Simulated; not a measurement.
All by the program, LDA, independent particles, without spin-orbit coupling, without spin polarisation; meshes and broadenings differ.

Q: Order these by static polarisability along x, highest first.
A. Ga2SeS sheet (P3m1), 3.0 Å² an atom
B. Bi2TeS2 sheet (P-3m1), 3.0 Å² an atom
C. Ga2TeS sheet (P3m1), 3.3 Å² an atom
D. TeMoS sheet (P3m1), 3.3 Å² an atom

A: B (16.83 Å), D (9.85 Å), C (6.05 Å), A (4.78 Å).

For reference: Ga2TeS sheet, least direct gap 0.77 eV, static polarisability 6.05 Å, strongest peak along the first axis at 3.32 eV; Ga2SeS sheet, least direct gap 1.97 eV, static polarisability 4.78 Å, strongest peak along the first axis at 4.04 eV; Bi2TeS2 sheet, least direct gap 1.09 eV, static polarisability 16.83 Å, strongest peak along the first axis at 2.71 eV; TeMoS sheet, least direct gap 1.40 eV, static polarisability 9.85 Å, strongest peak along the first axis at 2.69 eV.

Cells made by substitution are models, which may or may not match a known phase.

Measured cost of this study's runs, whether or not they are used above (cutoff 420 eV), on shared hosts:

| run | level | formula | atoms | k-mesh | dense mesh | hardware | wall time |
| --- | --- | --- | --- | --- | --- | --- | --- |
| cell relaxation | PBE | Ga2TeS | 4 | 8×8×1 | – | 4 threads of AMD EPYC 9R45 (Zen 5) | 5.4 s |
| SCF and bands | PBE | Ga2TeS | 4 | 8×8×1 | – | 4 threads of AMD EPYC 9R45 (Zen 5) | 3.8 s |
| SCF and optical response | LDA | Ga2TeS | 4 | 8×8×1 | 15×15×1 | 4 threads of AMD EPYC 9R45 (Zen 5) | 28 s |
| cell relaxation | PBE | Ga2SeS | 4 | 8×8×1 | – | 4 threads of AMD EPYC 9R45 (Zen 5) | 4.6 s |
| SCF and bands | PBE | Ga2SeS | 4 | 8×8×1 | – | 4 threads of AMD EPYC 9R45 (Zen 5) | 3.5 s |
| SCF and optical response | LDA | Ga2SeS | 4 | 8×8×1 | 15×15×1 | 4 threads of AMD EPYC 9R45 (Zen 5) | 28 s |
| cell relaxation | PBE | Bi2TeS2 | 5 | 8×8×1 | – | 4 threads of Intel Xeon Platinum 8488C (Sapphire Rapids) | 19 s |
| SCF and bands | PBE | Bi2TeS2 | 5 | 7×7×1 | – | 4 threads of Intel Xeon Platinum 8488C (Sapphire Rapids) | 4.6 s |
| SCF and optical response | LDA | Bi2TeS2 | 5 | 7×7×1 | 12×12×1 | 4 threads of Intel Xeon Platinum 8488C (Sapphire Rapids) | 28 s |
| cell relaxation | PBE | TeMoS | 3 | 9×9×1 | – | 4 threads of Intel Xeon 6975P-C (Granite Rapids) | 8.3 s |
| SCF and bands | PBE | TeMoS | 3 | 9×9×1 | – | 4 threads of Intel Xeon 6975P-C (Granite Rapids) | 3.7 s |
| SCF and optical response | LDA | TeMoS | 3 | 9×9×1 | 18×18×1 | 4 threads of Intel Xeon 6975P-C (Granite Rapids) | 30 s |
